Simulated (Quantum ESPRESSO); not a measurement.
# CuH2O2 (Spertiniite): parallel and opposed starts

Aim: find out which collinear order of CuH2O2 (Spertiniite) costs least.

Program: Quantum ESPRESSO 7.5. Level of theory: LDA with U = 6 eV on Cu d (ortho-atomic projectors); plane waves with GBRV 1.5 LDA potentials, no spin-orbit coupling. Results are calculated unless marked as measured.

### Step 1. The structure

It takes space group Cmc2_1 (No. 36, orthorhombic). Conventional cell: a = 2.947 Å, b = 10.593 Å, c = 5.256 Å, α = 90.00°, β = 90.00°, γ = 90.00°. Nearest to Cu lie 5 O at 1.95 to 2.36 Å. Nearest to H lie 1 O at 1.00 Å. H has 1 O at 1.07 Å nearest. O has 2 H at 1.00 to 1.92 Å and 2 Cu at 1.97 Å nearest. Nearest to O lie 1 H at 1.07 Å and 3 Cu at 1.95 to 2.36 Å. Farther neighbours and most contacts between anions are not listed.

The cell comes from the Crystallography Open Database.

### Step 2. Run 1 (ferro ++)

The signs are those of the starting moments on the seeded atoms, the atoms that are given a moment.

Input file pw.in:

```
&CONTROL
  calculation = 'scf'
  prefix = 'pwscf'
  outdir = './tmp'
  pseudo_dir = './pseudo'
  disk_io = 'nowf'
/
&SYSTEM
  ibrav = 0
  nat = 10
  ntyp = 3
  ecutwfc = 40
  ecutrho = 280
  nbnd = 47
  occupations = 'smearing'
  smearing = 'fd'
  degauss = 0.00367493
  nspin = 2
  starting_magnetization(1) = 0.0526
  starting_magnetization(2) = 0
  starting_magnetization(3) = 0
/
&ELECTRONS
  conv_thr = 2d-08
  electron_maxstep = 150
  mixing_beta = 0.3
/
ATOMIC_SPECIES
Cu     63.5460 cu_lda_v1.2.uspp.F.UPF
H       1.0080 h_lda_v1.4.uspp.F.UPF
O      15.9990 o_lda_v1.2.uspp.F.UPF
CELL_PARAMETERS angstrom
   1.4735500000   -5.2965000000    0.0000000000
   1.4735500000    5.2965000000    0.0000000000
   0.0000000000    0.0000000000    5.2564000000
ATOMIC_POSITIONS crystal
Cu      0.8180000000    0.1820000000    0.2500000000
Cu      0.1820000000    0.8180000000    0.7500000000
H       0.4942000000    0.5058000000    0.4118000000
H       0.5058000000    0.4942000000    0.9118000000
H       0.0999000000    0.9001000000    0.1914000000
H       0.9001000000    0.0999000000    0.6914000000
O       0.4417000000    0.5583000000    0.2534000000
O       0.5583000000    0.4417000000    0.7534000000
O       0.2006000000    0.7994000000    0.1967000000
O       0.7994000000    0.2006000000    0.6967000000
K_POINTS automatic
8 8 4 0 0 0
HUBBARD {ortho-atomic}
U Cu-3d 6.0000
```

The run is started by

```console
OMP_NUM_THREADS=1 mpirun -n 4 pw.x -nk 4 -in pw.in > pw.out
```

The log of the run:

```text
Program PWSCF v.7.5 starts

     Message from routine setup:
     using ibrav=0 with symmetry is DISCOURAGED, use correct ibrav instead

     K-points division:     npool     =       4
     Subspace diagonalization in iterative solution of the eigenvalue problem:

     G-vector sticks info
     --------------------
     sticks:   dense  smooth     PW     G-vecs:    dense   smooth      PW
     Sum        1239     715    253                43839    18841    3959

     Using Slab Decomposition

     bravais-lattice index     =            0
     lattice parameter (alat)  =      10.3891  a.u.
     unit-cell volume          =     553.6928 (a.u.)^3
     number of atoms/cell      =           10
     number of atomic types    =            3
     number of electrons       =        66.00
     number of Kohn-Sham states=           47
     kinetic-energy cutoff     =      40.0000  Ry
     charge density cutoff     =     280.0000  Ry
     scf convergence threshold =      2.0E-08
     mixing beta               =       0.3000
     number of iterations used =            8  plain     mixing
     Exchange-correlation= SLA  PZ   NOGX NOGC
                           (   1   1   0   0   0   0   0)
     Hubbard projectors: ortho-atomic
     Hubbard parameters of DFT+U (Dudarev formulation) in eV:
     U(Cu-3d) =  6.0000

     Internal variables: lda_plus_u =T, lda_plus_u_kind = 0

     Internal variables: orbital_resolved =F, hub_pot_fix =F, apply_U = F

     celldm(1)=  10.389071  celldm(2)=   0.000000  celldm(3)=   0.000000
     celldm(4)=   0.000000  celldm(5)=   0.000000  celldm(6)=   0.000000

     crystal axes: (cart. coord. in units of alat)
               a(1) = (   0.268032  -0.963410   0.000000 )
               a(2) = (   0.268032   0.963410   0.000000 )
               a(3) = (   0.000000   0.000000   0.956116 )

     reciprocal axes: (cart. coord. in units 2 pi/alat)
               b(1) = (  1.865447 -0.518990  0.000000 )
               b(2) = (  1.865447  0.518990 -0.000000 )
               b(3) = ( -0.000000  0.000000  1.045898 )

     PseudoPot. # 1 for Cu read from file:
     cu_lda_v1.2.uspp.F.UPF
     Pseudo is Ultrasoft + core correction, Zval = 19.0
     Generated by new atomic code, or converted to UPF format
     Using radial grid of  867 points,  6 beta functions with:
                l(1) =   0
                l(2) =   0
                l(3) =   1
                l(4) =   1
                l(5) =   2
                l(6) =   2
     Q(r) pseudized with  8 coefficients,  rinner =    1.150   1.150   1.150
                                                       1.150   1.150

     PseudoPot. # 2 for H  read from file:
     h_lda_v1.4.uspp.F.UPF
     Pseudo is Ultrasoft, Zval =  1.0
     Generated by new atomic code, or converted to UPF format
     Using radial grid of  615 points,  2 beta functions with:
                l(1) =   0
                l(2) =   0
     Q(r) pseudized with  8 coefficients,  rinner =    0.700

     PseudoPot. # 3 for O  read from file:
     o_lda_v1.2.uspp.F.UPF
     Pseudo is Ultrasoft + core correction, Zval =  6.0
     Generated by new atomic code, or converted to UPF format
     Using radial grid of  737 points,  5 beta functions with:
                l(1) =   0
                l(2) =   0
                l(3) =   1
                l(4) =   1
                l(5) =   2
     Q(r) pseudized with  8 coefficients,  rinner =    0.900   0.900   0.900
                                                       0.900   0.900

     atomic species   valence    mass     pseudopotential
     Cu               19.00    63.54600     Cu( 1.00)
     H                 1.00     1.00800     H ( 1.00)
     O                 6.00    15.99900     O ( 1.00)

     Starting magnetic structure
     atomic species   magnetization
     Cu              0.053
     H               0.000
     O               0.000

      4 Sym. Ops. (no inversion) found ( 2 have fractional translation)

   Cartesian axes

     site n.     atom                  positions (alat units)
         1        Cu     tau(   1) = (   0.2680322  -0.6127287   0.2390290  )
         2        Cu     tau(   2) = (   0.2680322   0.6127287   0.7170869  )
         3        H      tau(   3) = (   0.2680322   0.0111756   0.3937285  )
         4        H      tau(   4) = (   0.2680322  -0.0111756   0.8717865  )
         5        H      tau(   5) = (   0.2680322   0.7709206   0.1830006  )
         6        H      tau(   6) = (   0.2680322  -0.7709206   0.6610586  )
         7        O      tau(   7) = (   0.2680322   0.1123336   0.2422798  )
         8        O      tau(   8) = (   0.2680322  -0.1123336   0.7203377  )
         9        O      tau(   9) = (   0.2680322   0.5768899   0.1880680  )
        10        O      tau(  10) = (   0.2680322  -0.5768899   0.6661260  )

     number of k points=    63  Fermi-Dirac smearing, width (Ry)=  0.0037
                       cart. coord. in units 2pi/alat
        k(    1) = (   0.0000000   0.0000000   0.0000000), wk =   0.0039062
        k(    2) = (   0.0000000   0.0000000   0.2614746), wk =   0.0078125
        k(    3) = (   0.0000000   0.0000000  -0.5229491), wk =   0.0039062
        k(    4) = (   0.2331809   0.0648737   0.0000000), wk =   0.0156250
        k(    5) = (   0.2331809   0.0648737   0.2614746), wk =   0.0312500
        [... 58 further k-points ...]

     Dense  grid:    43839 G-vectors     FFT dimensions: (  60,  60,  54)

     Smooth grid:    18841 G-vectors     FFT dimensions: (  45,  45,  40)

     Check: negative core charge=   -0.000003
     Generating pointlists ...
     new r_m :   0.1462 (alat units)  1.5188 (a.u.) for type    1
     new r_m :   0.0751 (alat units)  0.7805 (a.u.) for type    2
     new r_m :   0.0751 (alat units)  0.7805 (a.u.) for type    3

     Initial potential from superposition of free atoms

     starting charge      64.0000, renormalised to      66.0000

     STARTING HUBBARD OCCUPATIONS:

     =================== HUBBARD OCCUPATIONS ===================
     ------------------------ ATOM    1 ------------------------
     Tr[ns(  1)] (up, down, total) =   5.00000  3.00000  8.00000
     Atomic magnetic moment for atom   1 =   2.00000
     [... lines left out ...]
     ------------------------ ATOM    2 ------------------------
     Tr[ns(  2)] (up, down, total) =   5.00000  3.00000  8.00000
     Atomic magnetic moment for atom   2 =   2.00000
     [... lines left out ...]
     Number of occupied Hubbard levels =   16.0000

     Atomic wfc used for Hubbard projectors are orthogonalized

     Starting wfcs are   46 randomized atomic wfcs +    1 random wfcs

     Self-consistent Calculation

     iteration #  1     ecut=    40.00 Ry     beta= 0.30
     Davidson diagonalization with overlap
     ethr =  1.00E-02,  avg # of iterations =  5.9

     =================== HUBBARD OCCUPATIONS ===================
     ------------------------ ATOM    1 ------------------------
     Tr[ns(  1)] (up, down, total) =   4.90640  4.07864  8.98504
     Atomic magnetic moment for atom   1 =   0.82776
     [... lines left out ...]
     ------------------------ ATOM    2 ------------------------
     Tr[ns(  2)] (up, down, total) =   4.90640  4.07864  8.98504
     Atomic magnetic moment for atom   2 =   0.82776
     [... lines left out ...]
     Number of occupied Hubbard levels =   17.9701

     total energy              =    -940.39335832 Ry
     estimated scf accuracy    <       1.16412794 Ry

     total magnetization       =     2.00 Bohr mag/cell
     absolute magnetization    =     2.25 Bohr mag/cell

     iteration #  2     ecut=    40.00 Ry     beta= 0.30
     Davidson diagonalization with overlap
     ethr =  1.76E-03,  avg # of iterations =  2.0

     total energy              =    -940.60715846 Ry
     estimated scf accuracy    <       0.12791013 Ry

     total magnetization       =     2.00 Bohr mag/cell
     absolute magnetization    =     2.09 Bohr mag/cell

     iteration #  3     ecut=    40.00 Ry     beta= 0.30
     Davidson diagonalization with overlap
     ethr =  1.94E-04,  avg # of iterations =  3.9

     total energy              =    -940.60613488 Ry
     estimated scf accuracy    <       0.04617211 Ry

     total magnetization       =     2.00 Bohr mag/cell
     absolute magnetization    =     2.09 Bohr mag/cell

     [... further iterations left out ...]

     iteration # 11     ecut=    40.00 Ry     beta= 0.30
     Davidson diagonalization with overlap
     ethr =  1.44E-09,  avg # of iterations =  2.0

     total energy              =    -940.60810852 Ry
     estimated scf accuracy    <       0.00000046 Ry

     total magnetization       =     2.00 Bohr mag/cell
     absolute magnetization    =     2.13 Bohr mag/cell

     iteration # 12     ecut=    40.00 Ry     beta= 0.30
     Davidson diagonalization with overlap
     ethr =  7.01E-10,  avg # of iterations =  1.8

     total energy              =    -940.60810863 Ry
     estimated scf accuracy    <       0.00000005 Ry

     total magnetization       =     2.00 Bohr mag/cell
     absolute magnetization    =     2.13 Bohr mag/cell

     iteration # 13     ecut=    40.00 Ry     beta= 0.30
     Davidson diagonalization with overlap
     ethr =  7.57E-11,  avg # of iterations =  2.0

     total energy              =    -940.60810868 Ry
     estimated scf accuracy    <       0.00000002 Ry

     total magnetization       =     2.00 Bohr mag/cell
     absolute magnetization    =     2.13 Bohr mag/cell

     iteration # 14     ecut=    40.00 Ry     beta= 0.30
     Davidson diagonalization with overlap
     ethr =  3.78E-11,  avg # of iterations =  1.0

     Magnetic moment per site  (integrated on atomic sphere of radius R)
     atom   1 (R=0.146)  charge= 16.3959  magn=  0.7254
     atom   2 (R=0.146)  charge= 16.3959  magn=  0.7254
     atom   3 (R=0.075)  charge=  0.3861  magn= -0.0002
     atom   4 (R=0.075)  charge=  0.3861  magn= -0.0002
     atom   5 (R=0.075)  charge=  0.3337  magn=  0.0035
     atom   6 (R=0.075)  charge=  0.3337  magn=  0.0035
     atom   7 (R=0.075)  charge=  2.0686  magn=  0.0618
     atom   8 (R=0.075)  charge=  2.0686  magn=  0.0618
     atom   9 (R=0.075)  charge=  2.0572  magn=  0.0595
     atom  10 (R=0.075)  charge=  2.0572  magn=  0.0595

     End of self-consistent calculation

     =================== HUBBARD OCCUPATIONS ===================
     ------------------------ ATOM    1 ------------------------
     Tr[ns(  1)] (up, down, total) =   4.94885  4.23653  9.18538
     Atomic magnetic moment for atom   1 =   0.71232
     [... lines left out ...]
     ------------------------ ATOM    2 ------------------------
     Tr[ns(  2)] (up, down, total) =   4.94885  4.23653  9.18538
     Atomic magnetic moment for atom   2 =   0.71232
     [... lines left out ...]
     Number of occupied Hubbard levels =   18.3708

     Number of k-points >= 100: set verbosity='high' to print the bands.

     the Fermi energy is     6.1889 ev

!    total energy              =    -940.60810870 Ry
     estimated scf accuracy    <       0.00000001 Ry
     smearing contrib. (-TS)   =      -0.00000001 Ry
     internal energy E=F+TS    =    -940.60810868 Ry

     The total energy is F=E-TS. E is the sum of the following terms:
     one-electron contribution =    -838.48310246 Ry
     hartree contribution      =     445.87667449 Ry
     xc contribution           =    -107.76966539 Ry
     ewald contribution        =    -440.37103455 Ry
     Hubbard energy            =       0.13901922 Ry

     total magnetization       =     2.00 Bohr mag/cell
     absolute magnetization    =     2.13 Bohr mag/cell

     convergence has been achieved in  14 iterations

=------------------------------------------------------------------------------=
   JOB DONE.
=------------------------------------------------------------------------------=
```

Run time: 69 s. Hardware: 4 MPI ranks of AMD EPYC 9R14 (Zen 4), shared host; peak memory 0.76 GiB; 4.6 min of CPU time.

Spin moment in the atom's sphere by atom:

```csv
atom,spin moment in the atom's sphere (μB)
Cu1,0.725
Cu2,0.725
H3,0.000
H4,0.000
H5,0.004
H6,0.004
O7,0.062
O8,0.062
O9,0.059
O10,0.059
```

Numbers from this step:

```yaml
smearing_term_ts: 1.72e-7 eV
magnetization: 2 μB
absolute_magnetization: 2.132 μB
final_state: ferromagnetic
```

Spin density in the bc plane of the conventional cell at fractional x = 0.000, with atoms of Cu and H and O within 0.2 Å of it.

Ten even steps from '_' (-0.1 e/Å³) to '@' (2.4 e/Å³), each cell a mean:
```
____________________________________________________________
____________________________________________________________
________________________________________________::..________
______________________________________________..@@++________
____________________________________________________________
____________________________________________________________
____________________________________________________________
____________________________________________________________
____________________________________________________________
__________::..______________________________________________
________..@@++____________________..________________________
____________________________________________________________
____________________________________________________________
____________________________________________________________
```
Columns run along b (10.6 Å), rows up along c (5.3 Å), edges of the conventional cell, whose origin can differ from the input's. Atoms in or near the plane, at fractional coordinates: Cu at (0.18, 0.25), Cu at (0.82, 0.75), H at (0.51, 0.41), H at (0.49, 0.91), H at (0.90, 0.19), H at (0.10, 0.69), O at (0.56, 0.25), O at (0.44, 0.75), O at (0.80, 0.20), O at (0.20, 0.70).

Valence density in the bc plane of the conventional cell at fractional x = 0.000, with atoms of Cu and H and O within 0.2 Å of it. It is the smooth field of the valence electrons, not physical close to the nuclei.

Ten steps, logarithmic in the rise over the least value, from '_' (0 e/Å³) to '@' (58 e/Å³), each cell a mean:
```
__________________________..::..____________________________
____________..________..::----::______________::----..______
________..::--::..____::==++==::____________..++%%##--..____
____..::--==++--..____::==++==::____________::**@@@@==..____
____..::--==++==..____..--==--..____________..==**++::______
______....----::________......________________..::..________
__________....______________________________________________
____________________________..::..__________________________
________::----..____________..----::..________....__________
______::**%%##--____________..--====--..____..----::..______
______::##@@%%==____________..--++++--..__..::==++==::..____
______..==**++::______________::----::______::==++==::::____
________..::..________________......________..----::..______
______________________________________________....__________
```
Columns run along b (10.6 Å), rows up along c (5.3 Å), edges of the conventional cell, whose origin can differ from the input's. Atoms in or near the plane, at fractional coordinates: Cu at (0.18, 0.25), Cu at (0.82, 0.75), H at (0.51, 0.41), H at (0.49, 0.91), H at (0.90, 0.19), H at (0.10, 0.69), O at (0.56, 0.25), O at (0.44, 0.75), O at (0.80, 0.20), O at (0.20, 0.70).

(Part 1 of 3 ends here.)

[Logs and program files are shortened in this print: banners, set-up blocks, solver, clock and traceback lines can be left out without a mark of their own.]

[Logs are printed without paths, hosts, clocks, repeated set-up lines and the standing remarks that a program may print on its own settings, such as how far it seeks lower states.]

[Hosts, paths, dates, database ids (printed as entryN), source tags and the programs' standing remarks are cut or masked in the printed files.]

[Where a cell is said to come from a database of computed structures, the database is the Materials Project.]
